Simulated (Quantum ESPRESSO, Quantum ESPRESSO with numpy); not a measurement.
## CdTe: Seebeck coefficient, 600 K against p-type doping, fitted and tested on a withheld row

The database entry behind the starting cell differs from later determinations by our own check (an axis about 1.1 % short against later determinations), so it need not match the best structure at ambient conditions.

System: CdTe, 1 Cd and 1 Te in the cell, space group F-43m. Cell as run: a = 4.533, b = 4.533, c = 4.533 Å, angles 60.0, 60.0, 60.0°, 2 atoms. From the study “Band extrema and thermoelectric coefficients of CdTe”.

Method: DFT LDA, scalar-relativistic, plane waves, GBRV ultrasoft pseudopotentials (Quantum ESPRESSO 7.5). Settings shared by all rows: cutoff 40 Ry. The valence top is 3-fold degenerate, so holes have several branches whose masses depend on direction. Spin–orbit coupling, left out here, would split a branch off, which lowers the hole density of states and the p-type Seebeck coefficient. Semilocal functionals usually give gaps that are too small, and light masses that are too light along with them. Spin–orbit coupling is left out, which can shift and split bands of the heavier elements.

Mean of the diagonal.

Computed values, one withheld:

| p-type doping (cm⁻³) | Seebeck coefficient, 600 K (μV/K) |
| --- | --- |
| 1.000e17 | 204.3 |
| 1.000e18 | 625.3 |
| 3.000e18 | 543.0 |
| 1.000e19 | ? |
| 3.000e19 | 347.2 |
| 1.000e20 | 246.3 |
| 3.000e20 | 160.3 |
| 1.000e21 | 87.1 |

**Question.** Fit the rows given and predict the Seebeck coefficient, 600 K at p-type doping = 1.000e19 cm⁻³.

**Law.** For a non-degenerate semiconductor the Seebeck coefficient moves by (k/e) ln 10 = 198 μV/K for each decade of carriers, a straight line in log10 n. Only rows with |S| over 200 μV/K (a picked bound, near the onset of degeneracy) and past any maximum of |S| are used. In symbols, S = c0 + c1 log10 n, with Seebeck coefficient, 600 K in μV/K.

**Fit.** Least squares on 3 rows: the means are 19.318 for log10 n and 378.833 for the value; the sums about the means are Sxx = 1.19769 and Sxy = -233.482. So c1 = Sxy/Sxx = -194.944 and c0 = 378.833 − c1 × 19.318 = 4144.76.

| p-type doping (cm⁻³) | log10 n | computed | fit | computed − fit |
| --- | --- | --- | --- | --- |
| 3.000e18 | 18.477 | 543.0 | 542.78 | 0.22 |
| 3.000e19 | 19.477 | 347.2 | 347.84 | -0.64 |
| 1.000e20 | 20 | 246.3 | 245.88 | 0.42 |

The slope is -195 μV/K a decade, 98 % of the non-degenerate 198.

**Prediction.** At p-type doping = 1.000e19 cm⁻³, log10 n = 19, so the law predicts 440.82 μV/K. The computed value is 441.0 μV/K, 0.18 above the prediction (under 0.1 % of it). The row lies between fitted rows, so this is an interpolation.

Wall times in the study that this comes from, which may hold more runs than are used here (Quantum ESPRESSO's pw.x, LDA, CdTe, 2 atoms, cutoff 40 Ry), all on 4 MPI ranks of Arm Neoverse V2, shared host:

| run | k-mesh | dense mesh | runs | wall time |
| --- | --- | --- | --- | --- |
| SCF | 6×6×6 | – | 1 | 3.1 s |
| SCF | 8×8×8 | – | 1 | 6 s |
| states at fixed density | 18×18×18 | 18×18×18 | 1 | 30 s |
| bands at fixed density | – | – | 2 | 8.5 to 15 s each |

Each time is that of one step. Some steps read the files of earlier runs, which need not all be listed here.

[Hosts, paths, dates, database ids (printed as entryN), source tags and the programs' standing remarks are cut or masked in the printed files.]
